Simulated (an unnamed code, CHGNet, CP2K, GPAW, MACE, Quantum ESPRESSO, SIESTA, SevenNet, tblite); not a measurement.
# Running H11C3IN2 (P2_1/c) (68 atoms) with CP2K

How do the settings of CP2K change the result for H11C3IN2 (P2_1/c) (68 atoms)? A plane-wave run serves as the yardstick.

Program: CP2K 2026.2. Level of theory: the method is named at each step. Results are calculated unless marked as measured.

### Step 1. The structure

The cell holds 68 atoms: 44 H, 12 C, 4 I and 8 N. Its edges and angles: a = 5.015 Å, b = 10.147 Å, c = 14.500 Å, α = 90.0°, β = 103.6°, γ = 90.0°. It derives from H11C3IN2 (P2_1/c), repeated 1×1×1. H11C3IN2, space group P2_1/c, structure from the Crystallography Open Database, 1 x 1 x 1 conventional cells; positions as listed; bonds to H set to neutron lengths (C-H 1.089, N-H 1.015, O-H 0.983, B-H 1.19 Å) where the listed ones are shorter. Then every atom was moved at random, 0.03 Å r.m.s. a Cartesian component (hydrogen 0.6 of that).

The yardstick, on the same geometry:

```
method                                           : Kohn-Sham DFT, PBE, PAW, plane waves (unnamed code); cutoff 420 eV, Γ point, fermi-dirac smearing of 0.05 eV; PAW set soft_2
r.m.s. force component                           : 1.384 eV/Å
longest force                                    : 6.69 eV/Å
pressure                                         : 3.772 GPa
gap (highest filled to lowest empty level) : 4.365 eV
SCF cycles                                       : 8
time                                             : 2.3 s on 8 threads of Arm Neoverse V2, shared host
CPU time                                         : 15 s
```

### Step 2. PBE, DZVP-UZH, 600/50 Ry, diagonalisation

Method: Kohn-Sham DFT, PBE, GTH-PBE pseudopotentials, Gaussian and plane waves, DZVP-MOLOPT (UZH set), diagonalisation.

Input file input.inp:

```
&GLOBAL
  PROJECT cell
  RUN_TYPE ENERGY_FORCE
  PRINT_LEVEL LOW
&END GLOBAL
&FORCE_EVAL
  METHOD QS
  STRESS_TENSOR ANALYTICAL
  &DFT
    BASIS_SET_FILE_NAME BASIS_MOLOPT_UZH
    POTENTIAL_FILE_NAME POTENTIAL_UZH
    &MGRID
      CUTOFF 600
      REL_CUTOFF 50
      NGRIDS 5
    &END MGRID
    &QS
      EPS_DEFAULT 1.0E-12
    &END QS
    &SCF
      SCF_GUESS ATOMIC
      EPS_SCF 1.0E-06
      MAX_SCF 200
      ADDED_MOS 14
      &DIAGONALIZATION
        ALGORITHM STANDARD
      &END DIAGONALIZATION
      &SMEAR ON
        METHOD FERMI_DIRAC
        ELECTRONIC_TEMPERATURE [K] 580
      &END SMEAR
      &MIXING
        METHOD BROYDEN_MIXING
        ALPHA 0.3
        NBROYDEN 8
      &END MIXING
      &PRINT
        &RESTART OFF
        &END RESTART
      &END PRINT
    &END SCF
    &XC
      &XC_FUNCTIONAL PBE
      &END XC_FUNCTIONAL
    &END XC
    &PRINT
      &MULLIKEN ON
      &END MULLIKEN
      &LOWDIN ON
      &END LOWDIN
      &MO ON
        EIGENVALUES T
        OCCUPATION_NUMBERS T
        MO_INDEX_RANGE 69 92
        &EACH
          QS_SCF 0
        &END EACH
        ADD_LAST NUMERIC
      &END MO
    &END PRINT
  &END DFT
  &SUBSYS
    &CELL
      A 5.01520 0.00000 0.00000
      B 0.00000 10.14700 0.00000
      C -3.40914 0.00000 14.09395
    &END CELL
    &TOPOLOGY
      COORD_FILE_NAME structure.xyz
      COORD_FILE_FORMAT XYZ
    &END TOPOLOGY
    &KIND H
      BASIS_SET DZVP-MOLOPT-PBE-GTH-q1
      POTENTIAL GTH-PBE-q1
    &END KIND
    &KIND C
      BASIS_SET DZVP-MOLOPT-PBE-GTH-q4
      POTENTIAL GTH-PBE-q4
    &END KIND
    &KIND I
      BASIS_SET DZVP-MOLOPT-PBE-GTH-q7
      POTENTIAL GTH-PBE-q7
    &END KIND
    &KIND N
      BASIS_SET DZVP-MOLOPT-PBE-GTH-q5
      POTENTIAL GTH-PBE-q5
    &END KIND
  &END SUBSYS
  &PRINT
    &FORCES ON
    &END FORCES
    &STRESS_TENSOR ON
    &END STRESS_TENSOR
  &END PRINT
&END FORCE_EVAL
```

Input file structure.xyz:

```xyz
68

H -0.88259 9.49394 4.13249
H 4.14741 4.38168 2.94113
H 2.43981 0.70014 9.93116
H -2.53404 5.75284 11.18750
H 3.15160 0.01076 5.28439
H 0.13662 5.06386 1.74511
H -1.56780 10.13097 8.80703
H 1.42027 5.10983 12.38915
H -0.43663 9.33494 5.73455
H 3.76171 4.28244 1.31158
H 2.07273 0.80760 8.36293
H -2.15551 5.90880 12.81662
H 3.18797 3.65485 4.91259
H 0.12840 8.71840 2.12579
H -1.61626 6.52026 9.17262
H 1.50557 1.47548 11.96435
H -0.38719 4.40299 5.20856
H 3.72278 9.51352 1.84490
H 2.00883 5.69815 8.88920
H -2.13006 0.63561 12.22129
H 2.64965 5.54026 6.11283
H 0.65598 0.49274 0.92766
H -1.06375 4.62663 7.97760
H 0.96585 9.66167 13.16079
H 2.07492 5.70921 4.45947
H 1.21893 0.62800 2.58159
H -0.44564 4.46569 9.61954
H 0.39052 9.54924 11.50870
H -0.83435 6.96723 3.89035
H 4.15179 1.90114 3.18735
H 2.45795 3.21934 10.25448
H -2.56993 8.26443 10.91957
H -0.36637 6.88413 5.56373
H 3.66613 1.81611 1.46394
H 1.98105 3.29006 8.54291
H -2.03790 8.29791 12.60535
H 2.10126 8.19015 4.45510
H 1.16863 3.13339 2.57454
H -0.56030 1.95512 9.64759
H 0.45439 7.02365 11.50940
H 2.53797 8.05662 6.20317
H 0.74818 2.98555 0.85748
H -0.95957 2.09140 7.88796
H 0.87140 7.14998 13.25085
C 2.96228 5.62702 5.08721
C 0.35614 0.55037 1.98936
C -1.36897 4.49766 8.96262
C 1.26610 9.55036 12.14490
C 3.81443 6.86901 4.91132
C -0.44943 1.79460 2.12776
C 2.77122 3.23801 9.13950
C 2.04993 8.34104 11.92616
C 2.97001 8.12886 5.13485
C 0.28827 3.06348 1.88408
C -1.34867 2.02737 8.86524
C 1.24961 7.10676 12.26822
[... 8 atom lines left out ...]
N 3.73261 4.39182 4.69681
N -0.45401 9.49353 2.31690
N -2.16447 5.66050 9.41208
N 2.04790 0.61704 11.74646
```

Started as:

```bash
$ OMP_NUM_THREADS=1 mpirun -np 4 cp2k.psmp -i input.inp > output.txt
```

Numbers of over 12 decimals in the logs are rounded to 6 here.

Log:

```text
CP2K| version string:                                       CP2K version 2026.2
 CP2K| Input file name                                                 input.inp
 GLOBAL| Basis set file name                                    BASIS_MOLOPT_UZH
 GLOBAL| Potential file name                                       POTENTIAL_UZH
 GLOBAL| Run type                                                   ENERGY_FORCE
 GLOBAL| Total number of message passing processes                             4
 GLOBAL| Number of threads for this process                                    1
 TOTAL NUMBERS AND MAXIMUM NUMBERS
  Total number of            - Atomic kinds:                                   4
                             - Atoms:                                         68
                             - Shell sets:                                    68
                             - Shells:                                       252
                             - Primitive Cartesian functions:                336
                             - Cartesian basis functions:                    556
                             - Spherical basis functions:                    532
  Maximum angular momentum of- Orbital basis functions:                        2
                             - Local part of the GTH pseudopotential:          2
                             - Non-local part of the GTH pseudopotential:      4
 SCF PARAMETERS         Density guess:                                    ATOMIC
                        max_scf:                                             200
                        eps_scf:                                        1.00E-06
                        added MOs                                        14    0
                        Mixing method:                            BROYDEN_MIXING
                                                charge density mixing in g-space
                        Smear method:                                FERMI_DIRAC
                        Electronic temperature [K]:                        580.0
                        Electronic temperature [a.u.]:                  1.84E-03
                        Accuracy threshold:                             1.00E-10
 Extrapolation method: initial_guess
 Number of electrons:                                                        160
 Number of occupied orbitals:                                                 80
 Number of molecular orbitals:                                                94
 Number of orbital functions:                                                532
 Number of independent orbital functions:                                    532
 SCF WAVEFUNCTION OPTIMIZATION
  Step     Update method    Convergence         Total energy    Change
     1 NoMix/Diag. 0.30E+00     0.81145822      -218.1148745798 -2.18E+02
     2 Broy./Diag. 0.30E+00     0.13948320      -199.0402743976  1.91E+01
     3 Broy./Diag. 0.30E+00     0.09093252      -212.5036286897 -1.35E+01
     4 Broy./Diag. 0.30E+00     0.03915844      -219.4437666158 -6.94E+00
     5 Broy./Diag. 0.30E+00     0.01110109      -219.9696980797 -5.26E-01
     6 Broy./Diag. 0.30E+00     0.00453965      -219.9669378914  2.76E-03
     7 Broy./Diag. 0.30E+00     0.00230530      -219.9055085615  6.14E-02
[...]
16 Broy./Diag. 0.30E+00     0.00000474      -219.9285296072 -7.65E-05
    17 Broy./Diag. 0.30E+00     0.00000135      -219.9285478597 -1.83E-05
    18 Broy./Diag. 0.30E+00     0.00000089      -219.9285637605 -1.59E-05
  *** SCF run converged in    18 steps ***
  Electronic density on regular grids:       -159.9999999999        0.0000000001
  Core density on regular grids:              159.9999999998       -0.0000000002
  Total charge density on r-space grids:       -0.0000000001
  Total charge density g-space grids:          -0.0000000001
  Overlap energy of the core charge distribution:               1.66596e-05
  Self energy of the core charge distribution:               -519.371159
  Core Hamiltonian energy:                                    153.204600
  Hartree energy:                                             212.977988
  Exchange-correlation energy:                                -66.740009
  Electronic entropic energy:                                  -0.000000
  Fermi energy:                                                 0.121392
  Total energy:                                              -219.928564
  Total energy (extrapolated to T->0):                       -219.928564
 MO| EIGENVALUES AND OCCUPATION NUMBERS
 MO|
 MO|  Index      Eigenvalue [a.u.]        Eigenvalue [eV]             Occupation
 MO|     69              -0.017634              -0.479848               2.000000
 MO|     70              -0.014797              -0.402637               2.000000
 MO|     71              -0.006740              -0.183395               2.000000
 MO|     72              -0.003829              -0.104195               2.000000
 MO|     73              -0.001848              -0.050274               2.000000
 MO|     74               0.000356               0.009681               2.000000
[...]
MO|     90               0.248676               6.766805               0.000000
 MO|     91               0.253634               6.901723               0.000000
 MO|     92               0.257598               7.009585               0.000000
 MO| Sum:                                                             160.000000
 MO| E(Fermi):            0.121392 a.u.          3.303240 eV
 MO| Band gap:            0.168505 a.u.          4.585266 eV
 !-----------------------------------------------------------------------------!
                     Mulliken Population Analysis
 #  Atom  Element  Kind  Atomic population                           Net charge
       1     H        1          0.722446                              0.277554
       2     H        1          0.709669                              0.290331
       3     H        1          0.723270                              0.276730
       4     H        1          0.699828                              0.300172
       5     H        1          0.876262                              0.123738
       6     H        1          0.877515                              0.122485
[...]
# Total charge                            160.000000                 -0.000000
 !-----------------------------------------------------------------------------!
 LOWDIN POPULATION ANALYSIS
 #  Atom  Element  Kind  Atomic population                           Net charge
[...]
66     N        4          4.868891                              0.131109
      67     N        4          4.883731                              0.116269
      68     N        4          4.881091                              0.118909
 # Total charge                            160.000000                 -0.000000
 ENERGY| Total FORCE_EVAL ( QS ) energy [hartree]           -219.928559
 FORCES| Atomic forces [hartree/bohr]
 FORCES|   Atom     x               y               z               |f|
 FORCES|      1  1.15675556E-02  6.08161416E-03 -3.68668139E-02   3.91146563E-02
 FORCES|      2 -1.37234199E-02  1.13863074E-02  4.43666975E-02   4.78161489E-02
 FORCES|      3 -2.25488879E-02 -9.72973259E-03  7.62369469E-02   8.00948944E-02
 FORCES|      4 -7.68280209E-03 -5.79054412E-03 -1.87242483E-02   2.10512071E-02
 FORCES|      5 -2.05481779E-02  3.25133858E-02  1.10896376E-02   4.00290885E-02
 FORCES|      6  2.27578451E-02  3.71946244E-02 -3.87324709E-03   4.37762680E-02
[...]
FORCES|     66  5.00172657E-02  4.53168852E-02  5.76570011E-02   8.87675432E-02
 FORCES|     67  4.05077778E-02  9.27263864E-03  2.01750789E-02   4.61941089E-02
 FORCES|     68 -6.21338545E-02 -5.32039950E-03 -3.81500440E-02   7.31050504E-02
 FORCES| Sum     1.33189667E-04  7.75411079E-05  1.64102046E-04
 FORCES| Total atomic force                                       2.25125726E-04
 STRESS| Analytical stress tensor [bar]
 STRESS|                        x                   y                   z
 STRESS|      x        6.12598576735E+04  -1.70810285057E+03   3.95049181941E+03
 STRESS|      y       -1.70810285057E+03   1.83483867112E+04  -1.99229034841E+02
 STRESS|      z        3.95049181941E+03  -1.99229034841E+02   4.17185774767E+04
 STRESS| 1/3 Trace                                             4.04422739538E+04
```

Banners, paths, timers and routine set-up lines are dropped from the logs unmarked, and long logs keep their key lines alone; longer cuts are marked.

Against the reference:

| Item | Value |
| --- | --- |
| r.m.s. force component | 1.44 eV/Å |
| r.m.s. difference of force components | 88.57 meV/Å |
| longest difference of force vectors | 390.1 meV/Å |
| force difference over r.m.s. force | 6.401 % |
| slope of forces against the reference's | 1.04 |
| correlation of force components | 0.9988 |
| gap (highest filled to lowest empty level) | 4.585 eV |
| gap difference | 0.2198 eV |
| pressure | 4.044 GPa |
| pressure difference | 0.2727 GPa |

Length of the force difference by element (eV/Å):

```tsv
element	atoms	mean	most
C	12	0.094	0.14
H	44	0.13	0.39
I	4	0.060	0.062
N	8	0.19	0.31
```

Levels nearest the highest filled one (eV from it): -0.83, -0.75, -0.53, -0.45, -0.40, -0.34, -0.25, -0.20, -0.08, -0.05, -0.04, 0.00, 4.59, 4.98, 5.17, 5.27, 5.37, 5.56, 5.88, 5.99, 6.09, 6.42, 6.56, 6.66.

A closer look about I60, one of the 4 I atoms: 12 atoms, nearest first, numbered in the order of the input, with positions taken from that point.

```tsv
atom	x	y	z	distance (Å)	bonds	Mulliken charge (e)	Fx	Fy	Fz (eV/Å)
I60	0.00	0.00	0.00	0.00	0	-0.50	-0.24	-0.14	0.01
H6	-1.87	-1.84	0.44	2.66	1	0.12	1.17	1.91	-0.20
H14	-1.88	1.81	0.82	2.73	1	0.12	0.61	-1.86	-0.73
H12	-0.75	-1.00	-2.58	2.87	1	0.16	-0.99	-0.34	-0.36
H44	2.28	0.24	-2.15	3.14	1	0.12	-0.76	0.03	1.39
H10	1.76	-2.63	0.01	3.16	1	0.15	-0.38	0.26	-0.31
H18	1.72	2.61	0.54	3.17	1	0.15	-2.68	-0.40	-1.86
H36	-0.63	1.39	-2.79	3.18	1	0.07	-0.72	0.35	-0.51
H25	0.07	-1.20	3.15	3.37	1	0.09	-0.41	-0.05	-0.30
H29	2.18	0.06	2.58	3.38	1	0.11	0.18	-0.44	-0.43
H37	0.10	1.28	3.15	3.40	1	0.11	0.29	0.03	-0.14
H44	-2.74	0.24	-2.15	3.49	1	0.12	-0.76	0.03	1.39
```

Forces lie 6.4 % from the reference's.

### Step 3. PBE, SZV-MOLOPT-SR, 600/50 Ry, TRS4 filter 1e-05, SCF 1e-06

Method: Kohn-Sham DFT, PBE, GTH-PBE pseudopotentials, Gaussian and plane waves, SZV-MOLOPT-SR-GTH, linear-scaling purification of the density matrix.

Input file input.inp:

```
&GLOBAL
  PROJECT cell
  RUN_TYPE ENERGY_FORCE
  PRINT_LEVEL LOW
&END GLOBAL
&FORCE_EVAL
  METHOD QS
  STRESS_TENSOR ANALYTICAL
  &DFT
    BASIS_SET_FILE_NAME BASIS_MOLOPT
    POTENTIAL_FILE_NAME GTH_POTENTIALS
    &MGRID
      CUTOFF 600
      REL_CUTOFF 50
      NGRIDS 5
    &END MGRID
    &QS
      EPS_DEFAULT 1.0E-10
      LS_SCF T
    &END QS
    &LS_SCF
      PURIFICATION_METHOD TRS4
      EPS_FILTER 1.0E-05
      EPS_SCF 1.0E-06
      MAX_SCF 60
      S_PRECONDITIONER ATOMIC
      MIXING_FRACTION 0.45
      REPORT_ALL_SPARSITIES F
    &END LS_SCF
    &XC
      &XC_FUNCTIONAL PBE
      &END XC_FUNCTIONAL
    &END XC
    &PRINT
      &MULLIKEN ON
      &END MULLIKEN
    &END PRINT
  &END DFT
  &SUBSYS
    &CELL
      A 5.01520 0.00000 0.00000
      B 0.00000 10.14700 0.00000
      C -3.40914 0.00000 14.09395
    &END CELL
    &COORD
      SCALED
      H 0.02333 0.93564 0.29321
      H 0.96882 0.43182 0.20868
      H 0.96547 0.06900 0.70464
      H 0.03431 0.56695 0.79378
      H 0.88328 0.00106 0.37494
      H 0.11141 0.49905 0.12382
      H 0.11216 0.99842 0.62488
      H 0.88073 0.50358 0.87904
      H 0.18952 0.91997 0.40688
      H 0.81332 0.42204 0.09306
      H 0.81664 0.07959 0.59337
      H 0.18836 0.58232 0.90937
      H 0.87260 0.36019 0.34856
      H 0.12813 0.85921 0.15083
      H 0.12013 0.64258 0.65082
      H 0.87725 0.14541 0.84890
      H 0.17401 0.43392 0.36956
      H 0.83128 0.93757 0.13090
      H 0.82928 0.56156 0.63071
      H 0.16472 0.06264 0.86713
[... 44 atom lines left out ...]
      N 0.97079 0.43282 0.33325
      N 0.02122 0.93560 0.16439
      N 0.02237 0.55785 0.66781
      N 0.97488 0.06081 0.83344
    &END COORD
    &KIND H
      BASIS_SET SZV-MOLOPT-SR-GTH-q1
      POTENTIAL GTH-PBE-q1
    &END KIND
    &KIND C
      BASIS_SET SZV-MOLOPT-SR-GTH-q4
      POTENTIAL GTH-PBE-q4
    &END KIND
    &KIND I
      BASIS_SET SZV-MOLOPT-SR-GTH-q7
      POTENTIAL GTH-PBE-q7
    &END KIND
    &KIND N
      BASIS_SET SZV-MOLOPT-SR-GTH-q5
      POTENTIAL GTH-PBE-q5
    &END KIND
  &END SUBSYS
  &PRINT
    &FORCES ON
    &END FORCES
    &STRESS_TENSOR ON
    &END STRESS_TENSOR
  &END PRINT
&END FORCE_EVAL
```

Started as:

```bash
$ OMP_NUM_THREADS=1 cp2k.psmp -i input.inp > output.txt
```

Log:

```text
CP2K| version string:                                       CP2K version 2026.2
 CP2K| Input file name                                                 input.inp
 GLOBAL| Basis set file name                                        BASIS_MOLOPT
 GLOBAL| Potential file name                                      GTH_POTENTIALS
 GLOBAL| Run type                                                   ENERGY_FORCE
 GLOBAL| Total number of message passing processes                             1
 GLOBAL| Number of threads for this process                                    1
[... lines left out ...]
 Re-scaling the density matrix to get the right number of electrons
[... lines left out ...]
 SCF run converged in     7 steps.
[... lines left out ...]
      68     N        4          5.559503                             -0.559503
 # Total charge                            159.999775                  0.000225
 !-----------------------------------------------------------------------------!
 ENERGY| Total FORCE_EVAL ( QS ) energy [hartree]           -219.030628
 FORCES| Atomic forces [hartree/bohr]
 FORCES|   Atom     x               y               z               |f|
 FORCES|      1  3.13714817E-02  1.19882611E-02 -9.17367046E-02   9.76908964E-02
 FORCES|      2 -3.47152700E-02  1.63756932E-02  1.02874177E-01   1.09801683E-01
 FORCES|      3 -4.61496144E-02 -1.39009476E-02  1.41714461E-01   1.49686378E-01
[...]
FORCES|     67  3.89723173E-02  1.81594783E-02  4.83767830E-02   6.47218765E-02
 FORCES|     68 -6.79851193E-02 -3.56124095E-04 -6.45214167E-02   9.37289522E-02
 FORCES| Sum     9.16013976E-05  4.68199373E-05  7.74130700E-04
 FORCES| Total atomic force                                       7.80936146E-04
 STRESS| Analytical stress tensor [bar]
 STRESS|                        x                   y                   z
 STRESS|      x        1.05777237552E+05  -2.82031487663E+03   2.17069573984E+03
 STRESS|      y       -2.82031487663E+03   7.91565683831E+04  -1.10581812785E+02
 STRESS|      z        2.17069573984E+03  -1.10581812785E+02   4.17248167304E+04
 STRESS| 1/3 Trace                                             7.55528742218E+04
```

Compared with the plane-wave run:

```
r.m.s. force component                          : 2.052 eV/Å
r.m.s. difference of force components           : 929.3 meV/Å
longest difference of force vectors             : 3767 meV/Å
force difference over r.m.s. force              : 67.16 %
slope of forces against the reference's         : 1.374
correlation of force components                 : 0.9266
pressure                                        : 7.555 GPa
pressure difference                             : 3.784 GPa
energy less the same-level run's                : -0.0152 meV/atom
r.m.s. force difference from the same-level run : 2.001 meV/Å
```

This is a coarse setting, run to see what it loses.

Against the first run (6.4 %), the force difference from the reference is 67 % (7 SCF steps against 18).

(Continued in part 2 of 3.)

[Also dropped from logs without a mark: logging warnings of Python, and SIESTA's first energy breakdown and zero terms.]

[Logs are printed without paths, hosts, clocks, repeated set-up lines and the standing remarks that a program may print on its own settings, such as how far it seeks lower states.]

[Hosts, paths, dates, database ids (printed as entryN), source tags and the programs' standing remarks are cut or masked in the printed files.]

[This study's Quantum ESPRESSO runs used version 7.5.]
